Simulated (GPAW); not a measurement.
# Core-hole calculation of the P K edge in BaP2Ru2 (I4/mmm), part 3 of 3

What does one-electron theory with a core hole give for the P K edge of BaP2Ru2 (I4/mmm)?

GPAW 26.7.0; X-ray absorption from dipole matrix elements to empty bands, plane-wave PAW LDA.

So far. Step 4 (Spectrum with XCH, P atom 4): The total-energy difference is 2147.07 eV. One term is added: -15.84 eV, since the hole is spin-paired here and a spin-polarised one costs that much less in the free atom (computed apart). The photon energy is then 2131.23 eV. The functional leaves an error in such absolute values: in the free atom LDA prices this hole 8.5 eV below PBE (computed apart), and PBE is itself good to a few eV. Step 5 (Spectrum with HCH, P atom 4): Against the first run the r.m.s.

## Step 7: Spectrum with XCH, P atom 4

A smaller cell brings the holes closer; here they are 4.0 Å apart.

Changed against the first core-hole run: supercell atoms from 10 to 5; the field's mesh follows (4×3×4 to 5×5×5).

The input, xas.py:

```python
import numpy as np
from ase import Atoms
from ase.parallel import parprint, paropen
from gpaw import GPAW, PW, FermiDirac, Mixer, MixerDif, setup_paths
from gpaw.test import gen
setup_paths.insert(0, '.')
gen('P', name='fch1s', xcname='LDA', corehole=(1, 0, 1), write_xml=True)
from gpaw.mpi import world
world.barrier()

atoms = Atoms('BaRu2P2',
    cell=[[0, -4.03674294, 0],
     [-4.03674294, 0, 0],
     [2.01837147, -2.01837147, -6.15464723]],
    scaled_positions=[[0, 0, 0],
     [0.25, 0.25, 0.5],
     [0.75, 0.75, 0.5],
     [0.34176861, 0.65823139, 0.31646278],
     [0.65823139, 0.34176861, 0.68353722]],
    pbc=True)
atoms.calc = calc = GPAW(legacy_gpaw=True, mode=PW(430, force_complex_dtype=True), xc='LDA', setups={3: 'fch1s'},
    kpts={'size': (5, 5, 5), 'gamma': True}, occupations=FermiDirac(0.1),
    charge=-1, mixer=Mixer(0.1, 5, 50), maxiter=150,
    convergence={'density': 0.0001, 'eigenstates': 1e-6}, txt='scf.txt')
energy = atoms.get_potential_energy() + calc.get_reference_energy()
ef = calc.get_fermi_level()
out = dict(energy=energy, fermi=ef, forces=atoms.get_forces().tolist())
parprint(f'all-electron energy {energy:.4f} eV, Fermi level {ef:.4f} eV')
ev = np.array([[calc.get_eigenvalues(k, s) for k in range(len(calc.get_ibz_k_points()))] for s in range(calc.get_number_of_spins())])
out['homo'], out['lumo'], out['counts'] = ev[ev < ef].max(), ev[ev > ef].min(), sorted(set((ev < ef).sum((0, 2)).tolist()))
out['filled'] = (ev[:, 0] < ef).sum(1).tolist()

from ase.units import Ha
from gpaw.xas import dipole_matrix_elements
nb = int(calc.get_number_of_electrons() / 2) + 73
top, nb = nb, nb + 8 + nb // 12
nscf = calc.fixed_density(kpts={'size': (6, 6, 6), 'gamma': True}, nbands=nb,
    convergence={'bands': top, 'eigenstates': 5e-3}, maxiter=60, txt='nscf.txt')
cell = atoms.cell.array
ops = [cell.T @ U.T @ np.linalg.inv(cell.T) for U in nscf.wfs.kd.symmetry.op_scc]
E = np.arange(-6, 34, 0.1)
fwhm = np.interp(E, [4, 25], [0.9, 3.5])
Y, X, zero, highest = 0, 0, 1e9, 1e9
for spin in range(nscf.get_number_of_spins()):
    wfs = nscf.wfs
    mine = wfs.bd.get_slice()  # this rank's bands
    A = dipole_matrix_elements(wfs.setups[3])
    eps = np.zeros((wfs.kd.nibzkpts, nb))
    d = np.zeros((3, A.shape[1], wfs.kd.nibzkpts, nb), complex)
    for kpt in wfs.kpt_u:
        if kpt.s == spin and 3 in kpt.P_ani:
            eps[kpt.k, mine] = kpt.eps_n * Ha
            d[:, :, kpt.k, mine] = (kpt.weight * wfs.nspins / 2) ** 0.5 * np.inner(A, kpt.P_ani[3])
    world.sum(eps)
    world.sum(d)
    T = np.einsum('amkn,bmkn->abkn', d, d.conj()).real
    T = sum(np.einsum('ai,ijkn,bj->abkn', R, T, R) for R in ops) / len(ops)
    empty = eps > ef
    zero, highest = min(zero, eps[empty].min()), min(highest, eps[:, top - 1].min())
    lines = [(eps, T, empty)] if spin == 0 else lines + [(eps, T, empty)]
for eps, T, empty in lines:
    f = np.einsum('aakn->akn', T).reshape(3, -1)
    x = eps.ravel() - zero
    w = np.interp(x, E, fwhm) / 2.35482
    g = np.exp(-0.5 * ((E[:, None] - x) / w) ** 2) / (w * (2 * np.pi) ** 0.5)
    Y = Y + (f * empty.ravel()) @ g.T
    X = X + (f * ~empty.ravel()) @ g.T
out.update(E=E.round(2).tolist(), xas=Y.tolist(), xes=X.tolist(), zero=zero, valid=highest - zero, nk=len(eps), nb=nb)
for i in range(0, len(E), 10):
    parprint(f'{E[i]:7.2f}', *(f'{v:10.3e}' for v in Y[:, i]))
import json
with paropen('out.json', 'w') as f:
    json.dump(out, f)
```

Launch:

```bash
$ OMP_NUM_THREADS=1 mpirun -n 4 gpaw python xas.py
```

Numbers of over 12 decimals in the logs are rounded to 6 here.

Log:

```text
Input parameters:
  charge: -1
  convergence: {density: 0.0001,
                eigenstates: 1e-06}
  kpts: {gamma: True,
         size: (5, 5, 5)}
  maxiter: 150
  mixer: {backend: pulay,
          beta: 0.1,
          method: separate,
          nmaxold: 5,
          weight: 50}
  mode: {ecut: 430.0,
         force_complex_dtype: True,
         name: pw}
  occupations: {fixmagmom: False,
[...]
warnings.warn('Using symmetrized grid: ({},{},{}).\n'.format(*N_c))
<dir> UserWarning: Using symmetrized grid: (35,35,35).

  warnings.warn('Using symmetrized grid: ({},{},{}).\n'.format(*N_c))
<dir> UserWarning: Using symmetrized grid: (35,35,35).

  warnings.warn('Using symmetrized grid: ({},{},{}).\n'.format(*N_c))
all-electron energy -483793.6283 eV, Fermi level 9.7729 eV
[...]
32.00  3.675e-06  3.675e-06  3.689e-06
  33.00  4.006e-06  4.006e-06  3.929e-06
[key lines of the parts left out:]
Converged after 15 iterations.
Dipole moment: (0.009143, -0.009143, 0.066306) |e|*Ang
Free energy:    -51.409830
Fermi level: 9.77292
```

The job ended after 36 s (4 MPI ranks of AMD EPYC 9R14 (Zen 4), shared host; peak memory 0.34 GiB).

These settings depart from the first run's and aren't meant as converged.

Against the first run the r.m.s. difference is 14 %. A shift of -0.2 eV leaves 8 %. Another feature, at 4.1 eV (2.07), becomes the highest below 16 eV; the one at 1.2 eV (2.02) is now at 0.9 eV (1.92).

```tsv
E (eV)	first run	this run
-2.0	0.00	0.00
-0.5	0.06	0.09
1.0	1.91	1.88
2.5	1.24	1.27
4.0	1.84	2.07
5.5	0.71	0.59
7.0	0.93	1.05
8.5	1.07	1.05
10.0	0.96	0.75
11.5	0.69	0.73
13.0	0.82	0.79
14.5	0.80	0.82
16.0	0.91	0.97
17.5	0.90	0.88
19.0	0.73	0.69
20.5	0.65	0.63
22.0	0.64	0.63
23.5	0.63	0.63
25.0	0.65	0.65
26.5	0.68	0.69
28.0	0.71	0.71
29.5	0.75	0.74
31.0	0.83	0.82
```

## Step 8: Supercell without a hole, the energy reference

The cell and mesh change for the next run, so it gets a reference energy of its own.

The input, scf.py:

```python
import numpy as np
from ase import Atoms
from ase.parallel import parprint, paropen
from gpaw import GPAW, PW, FermiDirac, Mixer, MixerDif, setup_paths
from gpaw.test import gen
setup_paths.insert(0, '.')
gen('P', name='nch1s', xcname='LDA', corehole=(1, 0, 0), write_xml=True)
from gpaw.mpi import world
world.barrier()

atoms = Atoms('Ba2Ru4P4',
    cell=[[4.03674294, -4.03674294, 0],
     [4.03674294, 4.03674294, 0],
     [-2.01837147, 2.01837147, 6.15464723]],
    scaled_positions=[[0, 0, 0],
     [0.5, 0.5, 0],
     [0.5, 0.25, 0.5],
     [0, 0.75, 0.5],
     [0, 0.25, 0.5],
     [0.5, 0.75, 0.5],
     [0.34176861, 0, 0.68353722],
     [0.84176861, 0.5, 0.68353722],
     [0.65823139, 0, 0.31646278],
     [0.15823139, 0.5, 0.31646278]],
    pbc=True)
atoms.calc = calc = GPAW(legacy_gpaw=True, mode=PW(430, force_complex_dtype=True), xc='LDA', setups={6: 'nch1s'},
    kpts={'size': (1, 1, 1), 'gamma': True}, occupations=FermiDirac(0.1),
    charge=0, mixer=Mixer(0.1, 5, 50), maxiter=150,
    convergence={'density': 0.0001, 'eigenstates': 1e-6}, txt='scf.txt')
energy = atoms.get_potential_energy() + calc.get_reference_energy()
ef = calc.get_fermi_level()
out = dict(energy=energy, fermi=ef, forces=atoms.get_forces().tolist())
parprint(f'all-electron energy {energy:.4f} eV, Fermi level {ef:.4f} eV')
ev = np.array([[calc.get_eigenvalues(k, s) for k in range(len(calc.get_ibz_k_points()))] for s in range(calc.get_number_of_spins())])
out['homo'], out['lumo'], out['counts'] = ev[ev < ef].max(), ev[ev > ef].min(), sorted(set((ev < ef).sum((0, 2)).tolist()))
out['filled'] = (ev[:, 0] < ef).sum(1).tolist()
import json
with paropen('out.json', 'w') as f:
    json.dump(out, f)
```

Launch:

```bash
$ OMP_NUM_THREADS=1 mpirun -n 4 gpaw python scf.py
```

Log:

```text
Input parameters:
  convergence: {density: 0.0001,
                eigenstates: 1e-06}
  kpts: {gamma: True,
         size: (1, 1, 1)}
  maxiter: 150
  mixer: {backend: pulay,
          beta: 0.1,
          method: separate,
          nmaxold: 5,
          weight: 50}
  mode: {ecut: 430.0,
         force_complex_dtype: True,
         name: pw}
  occupations: {fixmagmom: False,
                name: fermi-dirac,
[...]
<dir> UserWarning: Initial realspace grid (28,28,35) inconsistent with symmetries.
  warnings.warn(
<dir> UserWarning: Initial realspace grid (28,28,35) inconsistent with symmetries.
  warnings.warn(
<dir> UserWarning: Using symmetrized grid: (35,28,35).

  warnings.warn('Using symmetrized grid: ({},{},{}).\n'.format(*N_c))
<dir> UserWarning: Using symmetrized grid: (35,28,35).

  warnings.warn('Using symmetrized grid: ({},{},{}).\n'.format(*N_c))
all-electron energy -971877.7164 eV, Fermi level 8.7991 eV
[key lines of the parts left out:]
Converged after 15 iterations.
Dipole moment: (0.000000, -0.000000, -0.000000) |e|*Ang
Free energy:    -78.278395
Fermi level: 8.79909
```

It took 5.5 s on 4 MPI ranks; peak memory 0.2 GiB.

The run finished; it serves as a test, and its numbers are not taken as the result.

## Step 9: Spectrum with XCH, P atom 4

Another set-up is tried: k mesh of the field to 1×1×1.

Changes to xas.py since step 7:

```diff
@@ -10,14 +10,19 @@
 
-atoms = Atoms('BaRu2P2',
-    cell=[[0, -4.03674294, 0],
-     [-4.03674294, 0, 0],
-     [2.01837147, -2.01837147, -6.15464723]],
+atoms = Atoms('Ba2Ru4P4',
+    cell=[[4.03674294, -4.03674294, 0],
+     [4.03674294, 4.03674294, 0],
+     [-2.01837147, 2.01837147, 6.15464723]],
     scaled_positions=[[0, 0, 0],
-     [0.25, 0.25, 0.5],
-     [0.75, 0.75, 0.5],
-     [0.34176861, 0.65823139, 0.31646278],
-     [0.65823139, 0.34176861, 0.68353722]],
+     [0.5, 0.5, 0],
+     [0.5, 0.25, 0.5],
+     [0, 0.75, 0.5],
+     [0, 0.25, 0.5],
+     [0.5, 0.75, 0.5],
+     [0.34176861, 0, 0.68353722],
+     [0.84176861, 0.5, 0.68353722],
+     [0.65823139, 0, 0.31646278],
+     [0.15823139, 0.5, 0.31646278]],
     pbc=True)
-atoms.calc = calc = GPAW(legacy_gpaw=True, mode=PW(430, force_complex_dtype=True), xc='LDA', setups={3: 'fch1s'},
-    kpts={'size': (5, 5, 5), 'gamma': True}, occupations=FermiDirac(0.1),
+atoms.calc = calc = GPAW(legacy_gpaw=True, mode=PW(430, force_complex_dtype=True), xc='LDA', setups={6: 'fch1s'},
+    kpts={'size': (1, 1, 1), 'gamma': True}, occupations=FermiDirac(0.1),
     charge=-1, mixer=Mixer(0.1, 5, 50), maxiter=150,
@@ -34,5 +39,5 @@
 from gpaw.xas import dipole_matrix_elements
-nb = int(calc.get_number_of_electrons() / 2) + 73
+nb = int(calc.get_number_of_electrons() / 2) + 142
 top, nb = nb, nb + 8 + nb // 12
-nscf = calc.fixed_density(kpts={'size': (6, 6, 6), 'gamma': True}, nbands=nb,
+nscf = calc.fixed_density(kpts={'size': (4, 4, 4), 'gamma': True}, nbands=nb,
     convergence={'bands': top, 'eigenstates': 5e-3}, maxiter=60, txt='nscf.txt')
@@ -46,3 +51,3 @@
     mine = wfs.bd.get_slice()  # this rank's bands
-    A = dipole_matrix_elements(wfs.setups[3])
+    A = dipole_matrix_elements(wfs.setups[6])
     eps = np.zeros((wfs.kd.nibzkpts, nb))
@@ -50,5 +55,5 @@
     for kpt in wfs.kpt_u:
-        if kpt.s == spin and 3 in kpt.P_ani:
+        if kpt.s == spin and 6 in kpt.P_ani:
             eps[kpt.k, mine] = kpt.eps_n * Ha
-            d[:, :, kpt.k, mine] = (kpt.weight * wfs.nspins / 2) ** 0.5 * np.inner(A, kpt.P_ani[3])
+            d[:, :, kpt.k, mine] = (kpt.weight * wfs.nspins / 2) ** 0.5 * np.inner(A, kpt.P_ani[6])
     world.sum(eps)
```

Launch:

```bash
$ OMP_NUM_THREADS=1 mpirun -n 4 gpaw python xas.py
```

Log:

```text
Input parameters:
  charge: -1
  convergence: {density: 0.0001,
                eigenstates: 1e-06}
  kpts: {gamma: True,
         size: (1, 1, 1)}
  maxiter: 150
  mixer: {backend: pulay,
          beta: 0.1,
          method: separate,
          nmaxold: 5,
          weight: 50}
  mode: {ecut: 430.0,
         force_complex_dtype: True,
         name: pw}
  occupations: {fixmagmom: False,
[...]
<dir> UserWarning: Using symmetrized grid: (35,28,35).

  warnings.warn('Using symmetrized grid: ({},{},{}).\n'.format(*N_c))
all-electron energy -969731.4279 eV, Fermi level 8.8636 eV
  -6.00  7.697e-62  7.697e-62  6.876e-61
  -5.00  2.066e-45  2.066e-45  1.615e-44
  -4.00  6.374e-32  6.374e-32  4.178e-31
  -3.00  2.336e-21  2.336e-21  1.238e-20
[...]
32.00  3.396e-06  3.396e-06  3.498e-06
  33.00  3.687e-06  3.687e-06  3.714e-06
[key lines of the parts left out:]
Converged after 16 iterations.
Dipole moment: (-0.102417, 0.102417, 0.132625) |e|*Ang
Free energy:    -89.542360
Fermi level: 8.86360
```

Elapsed: 57 s, on 4 MPI ranks; peak memory 0.4 GiB; 3.7 min of CPU time.

The run finished. A setting was moved off its sound value on purpose, so it serves as a test and not as the result.

The fault put into the input: the field is made at the zone centre alone.

This run also has another mesh (4×4×4 against 5×4×5), so part of the 23 % r.m.s. difference comes from the mesh. The highest intensity below 16 eV goes from 1.2 eV (2.02) to 1.5 eV (2.10).

```tsv
E (eV)	first run	this run
-2.0	0.00	0.00
-0.5	0.06	0.07
1.0	1.91	1.48
2.5	1.24	0.99
4.0	1.84	1.16
5.5	0.71	1.46
7.0	0.93	0.79
8.5	1.07	1.08
10.0	0.96	1.05
11.5	0.69	0.70
13.0	0.82	0.77
14.5	0.80	0.80
16.0	0.91	0.85
17.5	0.90	0.92
19.0	0.73	0.78
20.5	0.65	0.67
22.0	0.64	0.62
23.5	0.63	0.59
25.0	0.65	0.62
26.5	0.68	0.67
28.0	0.71	0.71
29.5	0.75	0.75
31.0	0.83	0.80
```

## Step 10: What came out

```
absorber and edge                               : P K, atom 4 of the ground-state input (counted from 1)
surroundings                                    : 4 Ru at 2.31 Å (4-fold, site symmetry 4mm)
highest intensity below 16 eV                   : 1.2 eV above the zero, height 2.02
photon energy of the zero, with the added terms : 2131.2 eV (raw 2147.1 eV; LDA puts this hole about 8 eV below PBE, itself good to a few eV)
```

**Reading.** The P K edge of atom 4, with 4 Ru at 2.31 Å (4-fold, site symmetry 4mm), has its highest intensity of the first 16 eV at 1.2 eV above the zero, near 2132 eV in photon energy (LDA puts this hole about 8 eV below PBE, itself good to a few eV), 2.0 times the mean level of the first 20 eV (Gaussian full width 0.9 eV up to 4 eV, rising linearly to 3.5 eV at 25 eV). Changing the core hole from full to half alters the shape by 23 % r.m.s., a modest effect on the whole, though the highest intensity moves to 4.8 eV. A cell with holes 4.0 Å apart changes the curve by 14 % r.m.s. (8 % after the best shift). At the P K edge of atom 4 polarisation matters most near 4.4 eV, where the curves differ by 0.9 on this scale. The holes are only 5.7 Å apart, so the shape is probably not converged with cell size; no larger cell was run here. The mesh is coarse (0.28 Å⁻¹ between points), so small maxima may be mesh ripples. The structure is a computed Materials Project entry and may be a hypothetical form.

[Banner, clock and machine lines of the logs are left out without a mark of their own.]

[Logs are printed without paths, hosts, clocks, repeated set-up lines and the standing remarks that a program may print on its own settings, such as how far it seeks lower states.]

[Hosts, paths, dates, database ids (printed as entryN), source tags and the programs' standing remarks are cut or masked in the printed files.]

[Lists of maxima count a maximum above −3 eV only where it reaches 4 % of the highest in the window and stands out from its surroundings by 2 % of it (1.5 % where it reaches 55 %); shoulders and weaker maxima are passed over, and of the rest the first, up to two pre-edge ones and the few strongest are named.]
